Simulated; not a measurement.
# Cr3GaN: exchange against strain, a fit and a prediction

One exchange coupling of Cr3GaN was computed for several values of isotropic strain. Fit a simple law to all rows but one, and predict the row left out.

Calculated with an electronic-structure code; PBEsol; plane-wave spin-polarised DFT, collinear, PAW, exchange couplings from one run's states; PAW set soft_1.

In doubt: couplings from runs with rigid moments are approximate, which bears on exchange couplings and what follows from them.

## Step 1: The structure

Symmetry: Pm-3m, No. 221, cubic system. The conventional cell has a = 3.829 Å, b = 3.829 Å, c = 3.829 Å, α = 90.00°, β = 90.00°, γ = 90.00°. Nearest to Cr lie 2 N at 1.91 Å. Ga has 12 Cr at 2.71 Å nearest. N has 6 Cr at 1.91 Å nearest. Farther neighbours and most contacts between anions are not listed.

## Step 2: The reference run

Contents of input.yaml:

```yaml
crystal:
  lattice:
    - [3.829202, 0.0, 0.0]
    - [0.0, 3.829202, 0.0]
    - [0.0, 0.0, 3.829202]
  atoms:
    - { symbol: Cr, position: [0.5, 0.0, 0.5], spin: 0.4 }
    - { symbol: Cr, position: [0.0, 0.5, 0.5], spin: 0.4 }
    - { symbol: Cr, position: [0.5, 0.5, 0.0], spin: -0.7 }
    - { symbol: Ga, position: [0.0, 0.0, 0.0] }
    - { symbol: "N", position: [0.5, 0.5, 0.5] }
magnetization:
  spin_polarized: true
kpoints:
  mp_grid: { grid: [10, 10, 10] }
  band_path:
    path:
      - [0.0, 0.0, 0.0]
      - [0.0, 0.5, 0.0]
      - [0.5, 0.5, 0.0]
      - [0.0, 0.0, 0.0]
      - [0.0, 0.0, 0.5]
      - [0.0, 0.5, 0.5]
      - [0.5, 0.5, 0.5]
    npoints: 11
hamiltonian:
  xc: pbesol
  pseudopotentials: { kind: paw, paw: { folder: soft_1 }, xc_functional: pbe }
scf:
  occupations: { method: fermi_dirac, width: 0.1 }
  lower_state_search: "off"
output:
  write_bands: true
  eigenstates:
    nscf_kmesh: { grid: [10, 10, 10] }
    top_band: c60
    exchange_couplings: { magnetic: [{ species: Cr }], moments: rigid }
checkpoint:
  read: ground.run
```

Started as:

```bash
> dft run input.yaml --threads 4 --pin off --max-ram 8192MiB --backend cpu --events-out ev --progress --plain --runs-dir out
```

Numbers of over 12 decimals in the logs are rounded to 6 here.

Output:

```text
[...]
k-point 0 ↑: bands = [... 26 lower, 14.2185, 16.6448, 16.6448, 17.0412, 17.2376, 17.3545, 18.4088, 18.4145, ... 3 higher]
  k-point 1 ↑: bands = [... 26 lower, 14.3087, 16.5693, 16.5693, 17.0369, 17.0429, 17.1995, 18.3336, 18.4090, ... 3 higher]
  k-point 2 ↑: bands = [... 26 lower, 14.5701, 16.4548, 16.4699, 16.4699, 17.0462, 17.0977, 18.0951, 18.4094, ... 3 higher]
  k-point 125 ↓: bands = [... 26 lower, 15.5970, 15.5970, 15.6083, 15.9505, 15.9505, 17.0745, 17.6181, 18.3814, ... 3 higher]
[key lines of the parts left out:]
SCF converged after 2 iterations
Magnetization: 0.1982 μB (30.0991 up, 29.9009 down)
Free energy (F): -14171.058698 eV
Fermi energy:    16.737958 eV
```

The job ended after 38 s (4 threads of Arm Neoverse V2, shared host; peak memory 0.95 GiB).

The state is ferrimagnetic, the couplings are taken by the formula for rigid moments, and E = −Σ J_ij e_i·e_j over ordered pairs of unit vectors. The series follows the Cr–Cr pairs at 2.71 Å that are the strongest in this run (other pairs at that distance have -0.231 to -0.231 meV and are not followed). The other runs scale the cell and the atoms with it by 1 + ε, without relaxing, and converge the same order anew.

## Step 3: The series

| strain ε (%) | J (meV) | mean-field temperature (K) | largest moment (μB) | cheapest rotation on the mesh | gap |
| --- | --- | --- | --- | --- | --- |
| -1 | -0.5558 | 36.8 | 0.35 | not negative | none |
| 0 | -2.477 | 149 | 0.73 | not negative | none |
| +1 | -4.822 | 269 | 1.03 | not negative | none |
| +2 | ? | ? | ? | ? | ? |
| +4 | -9.493 | 429 | 1.68 | not negative | none |

Not in the table, since the run failed, left the order or spin state, lacked empty bands or strained the cell another way: isotropic strain -2 % and isotropic strain -4 %. The cheapest rotation is the lowest energy of a small turn of the moments; a negative one marks a state that is not the lowest by its couplings. Wanted: J at strain ε = +2 %.

## Step 4: The fit

J is a net of several terms, and no law is assured; as a first guess try a power of the distance, |J| ∝ d^(−n), a straight line of ln|J| against ln(1 + ε): ln|J| = a + b ln(1 + ε), with n = −b.

| x = ln(1 + ε) | y = ln\|J\| | x − x̄ | y − ȳ | fit |
| --- | --- | --- | --- | --- |
| -0.01005 | -0.5873 | -0.0198 | -1.62 | 0.02213 |
| 0 | 0.9070 | -0.00978 | -0.129 | 0.5359 |
| 0.009950 | 1.573 | 1.7e-4 | 0.537 | 1.045 |
| 0.03922 | 2.251 | 0.0294 | 1.21 | 2.541 |

With x̄ = 0.009780 and ȳ = 1.036, least squares gives b = Σ(x − x̄)(y − ȳ)/Σ(x − x̄)² = 51.12 and a = ȳ − b x̄ = 0.5359. At x = 0.01980 the line gives y = 1.548, so J = -4.70 meV.

## Step 5: Outcome

```yaml
j_predicted_by_the_fit: -4.70 meV
j_of_the_withheld_run: -6.89 meV
mean_field_temperature_of_the_withheld_run: 359 K
largest_moment_of_the_withheld_run: 1.27 μB
its_cheapest_rotation_and_gap: not negative, none
```

In words: The fit predicts -4.70 meV, and the withheld run gave -6.89 meV: a miss of 32 %. The line holds the rows used within 84 % of J, so this law does not describe the series. No exponent is read from so poor a fit. At constrained moments the reference run gives -1.88 meV for these pairs.

**Limits.** Computed site moments are counted inside spheres whose size follows the cell. Couplings at rigid moments can miss size and sign. Atoms were strained with the cell and not relaxed. Temperatures are mean-field values for classical spins, which lie above the model's own transition. Against total energies, removing the moments altogether costs 3.1 meV a magnetic atom in free energy at this smearing and 4.8 meV at zero width, no more than the order of the 19 meV that disordering costs in the model, so a model of fixed moments is doubtful. The cell is a computed entry of a database, at its computed volume; whether it is the phase that this substance takes at low temperature was not checked, so the results belong to this structure alone. The program's own search for lower states was off in the run that this rests on.

[Logs and program files are shortened in this print: banners, set-up blocks, solver, clock and traceback lines can be left out without a mark of their own.]

[Logs are printed without paths, hosts, clocks, repeated set-up lines and the standing remarks that a program may print on its own settings, such as how far it seeks lower states.]

[Hosts, paths, dates, database ids (printed as entryN), source tags and the programs' standing remarks are cut or masked in the printed files.]

[Where a cell is said to come from a database of computed structures, the database is the Materials Project.]
